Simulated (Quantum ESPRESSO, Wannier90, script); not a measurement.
# AlNi3: a test of exchange couplings that could not be completed, part 2 of 2

Aim: exchange couplings of AlNi3 from a Wannier model, and a test of them on the energies of other orders.

Quantum ESPRESSO, Wannier90 and TB2J; PBE, plane waves, collinear spins.

So far. Step 2 (Self-consistent run): The largest moment ends at 0.23 μB, far under the largest typed one.

**8. Order ferro +++**

Level of this step: PBE plane-wave DFT, collinear spins, PseudoDojo norm-conserving scalar-relativistic potentials (Quantum ESPRESSO).

Contents of order.in:

```
&control
  calculation = 'scf', prefix = 'w', outdir = './tmp', pseudo_dir = './pseudo'
/
&system
  ibrav = 0, nat = 4, ntyp = 2
  ecutwfc = 74
  occupations = 'smearing', smearing = 'fd', degauss = 0.003675
  nspin = 2
  starting_magnetization(2) = 0.083
/
&electrons
  conv_thr = 1e-07, mixing_beta = 0.25, mixing_mode = 'local-TF', electron_maxstep = 100
/
CELL_PARAMETERS angstrom
 3.52305473 0.00000000 0.00000000
 0.00000000 3.52305473 0.00000000
 0.00000000 0.00000000 3.52305473
ATOMIC_SPECIES
 Al 1.0 Al.upf
 Ni 1.0 Ni.upf
ATOMIC_POSITIONS crystal
 Al 0.00000000 0.00000000 0.00000000
 Ni 0.00000000 0.50000000 0.50000000
 Ni 0.50000000 0.00000000 0.50000000
 Ni 0.50000000 0.50000000 0.00000000
K_POINTS automatic
 9 9 9 0 0 0
```

Launch:

```
$ OMP_NUM_THREADS=1 mpirun -n 4 pw.x -nk 4 -in order.in > order.out
```

The log of the run:

```text
[excerpt: banner, timings and solver notes left out]
[banner, memory and clock lines left out]
     bravais-lattice index     =            0
     lattice parameter (alat)  =       6.6576  a.u.
     unit-cell volume          =     295.0902 (a.u.)^3
     number of atoms/cell      =            4
     number of atomic types    =            2
     number of electrons       =        57.00
[...]
xc contribution           =    -130.94473464 Ry
     ewald contribution        =    -616.51982432 Ry
     total magnetization       =     0.70 Bohr mag/cell
     absolute magnetization    =     0.89 Bohr mag/cell
     convergence has been achieved in  10 iterations
     XML data file, charge density, pseudopotentials, collected wavefunctions
                                        0.00s GPU  (     670 calls)
                                        0.00s GPU  (     670 calls)
[key lines of the parts left out:]
!    total energy              =   -1011.41773118 Ry
the Fermi energy is    16.7790 ev
```

The job ended after 26 s (4 MPI ranks of Arm Neoverse V2, shared host).

The run ends ferromagnetic, with a largest moment of 0.26 μB and 0.001 eV an atom from the first run.

**9. Order antiferro q=(0,0,1/2) +−+−+−**

Contents of order.in:

```
&control
  calculation = 'scf', prefix = 'w', outdir = './tmp', pseudo_dir = './pseudo'
/
&system
  ibrav = 0, nat = 8, ntyp = 3
  ecutwfc = 74
  occupations = 'smearing', smearing = 'fd', degauss = 0.003675
  nspin = 2
  starting_magnetization(2) = 0.083
  starting_magnetization(3) = -0.083
/
&electrons
  conv_thr = 1e-07, mixing_beta = 0.25, mixing_mode = 'local-TF', electron_maxstep = 100
/
CELL_PARAMETERS angstrom
 3.52305473 0.00000000 0.00000000
 0.00000000 3.52305473 0.00000000
 0.00000000 0.00000000 7.04610945
ATOMIC_SPECIES
 Al 1.0 Al.upf
 Ni1 1.0 Ni.upf
 Ni2 1.0 Ni.upf
ATOMIC_POSITIONS crystal
 Al 0.00000000 0.00000000 0.00000000
 Al 0.00000000 0.00000000 0.50000000
 Ni1 0.00000000 0.50000000 0.25000000
 Ni2 0.00000000 0.50000000 0.75000000
 Ni1 0.50000000 0.00000000 0.25000000
 Ni2 0.50000000 0.00000000 0.75000000
 Ni1 0.50000000 0.50000000 0.00000000
 Ni2 0.50000000 0.50000000 0.50000000
K_POINTS automatic
 9 9 5 0 0 0
```

The log of the run:

```text
[excerpt: banner, timings and solver notes left out]
[banner, memory and clock lines left out]
     bravais-lattice index     =            0
     lattice parameter (alat)  =       6.6576  a.u.
     unit-cell volume          =     590.1804 (a.u.)^3
     number of atoms/cell      =            8
     number of atomic types    =            3
     number of electrons       =       114.00
[...]
xc contribution           =    -261.88309125 Ry
     ewald contribution        =   -1233.03964923 Ry
     total magnetization       =     0.00 Bohr mag/cell
     absolute magnetization    =     0.00 Bohr mag/cell
     convergence has been achieved in  16 iterations
     XML data file, charge density, pseudopotentials, collected wavefunctions
                                        0.00s GPU  (    1492 calls)
                                        0.00s GPU  (    1492 calls)
[key lines of the parts left out:]
!    total energy              =   -2022.83406688 Ry
the Fermi energy is    16.7363 ev
```

It took 3.9 min on 4 MPI ranks.

The run ends non-magnetic, with a largest moment of 0.00 μB and 0.003 eV an atom from the first run.

**10. Order antiferro q=(1/2,1/2,1/2) +−+−+−**

This run holds the same structure in another cell (a 3.523 → 7.046 Å, b 3.523 → 4.982 Å, c 7.046 → 4.982 Å, α 90.0 → 60.0°, β 90.0 → 45.0°, γ 90.0 → 45.0°).

Contents of order.in:

```
&control
  calculation = 'scf', prefix = 'w', outdir = './tmp', pseudo_dir = './pseudo'
/
&system
  ibrav = 0, nat = 8, ntyp = 3
  ecutwfc = 74
  occupations = 'smearing', smearing = 'fd', degauss = 0.003675
  nspin = 2
  starting_magnetization(2) = 0.083
  starting_magnetization(3) = -0.083
/
&electrons
  conv_thr = 1e-07, mixing_beta = 0.25, mixing_mode = 'local-TF', electron_maxstep = 100
/
CELL_PARAMETERS angstrom
 7.04610945 0.00000000 0.00000000
 3.52305473 3.52305473 0.00000000
 3.52305473 0.00000000 3.52305473
ATOMIC_SPECIES
 Al 1.0 Al.upf
 Ni1 1.0 Ni.upf
 Ni2 1.0 Ni.upf
ATOMIC_POSITIONS crystal
 Al 0.00000000 0.00000000 0.00000000
 Al 0.50000000 0.00000000 0.00000000
 Ni1 0.50000000 0.50000000 0.50000000
 Ni2 0.00000000 0.50000000 0.50000000
 Ni1 0.00000000 0.00000000 0.50000000
 Ni2 0.50000000 0.00000000 0.50000000
 Ni1 0.00000000 0.50000000 0.00000000
 Ni2 0.50000000 0.50000000 0.00000000
K_POINTS automatic
 9 9 9 0 0 0
```

The log of the run:

```text
[excerpt: banner, timings and solver notes left out]
[banner, memory and clock lines left out]
     bravais-lattice index     =            0
     lattice parameter (alat)  =      13.3152  a.u.
     unit-cell volume          =     590.1804 (a.u.)^3
     number of atoms/cell      =            8
     number of atomic types    =            3
     number of electrons       =       114.00
[...]
xc contribution           =    -261.88280819 Ry
     ewald contribution        =   -1233.03964923 Ry
     total magnetization       =     0.00 Bohr mag/cell
     absolute magnetization    =     0.01 Bohr mag/cell
     convergence has been achieved in  13 iterations
     XML data file, charge density, pseudopotentials, collected wavefunctions
                                        0.00s GPU  (    2351 calls)
                                        0.00s GPU  (    2351 calls)
[key lines of the parts left out:]
!    total energy              =   -2022.83377618 Ry
the Fermi energy is    16.7329 ev
```

It took 11 min on 4 MPI ranks.

The run ends non-magnetic, with a largest moment of 0.00 μB and 0.004 eV an atom from the first run.

**11. Results**

| Quantity | Value |
| --- | --- |
| test of the couplings | not completed |

**Reading.** The Wannier model misses the run's bands near the Fermi energy by more than the limits of 50 meV r.m.s. or 400 meV, so its couplings aren't tested.

[Logs and program files are shortened in this print: banners, set-up blocks, solver, clock and traceback lines can be left out without a mark of their own.]

[Logs are printed without paths, hosts, clocks, repeated set-up lines and the standing remarks that a program may print on its own settings, such as how far it seeks lower states.]

[Hosts, paths, dates, database ids (printed as entryN), source tags and the programs' standing remarks are cut or masked in the printed files.]

[Where a cell is said to come from a database of computed structures, the database is the Materials Project.]

[Lattice constants of own cells that a recipe calls measured were typed without a cited source.]

[This study's Quantum ESPRESSO runs used version 7.5.]
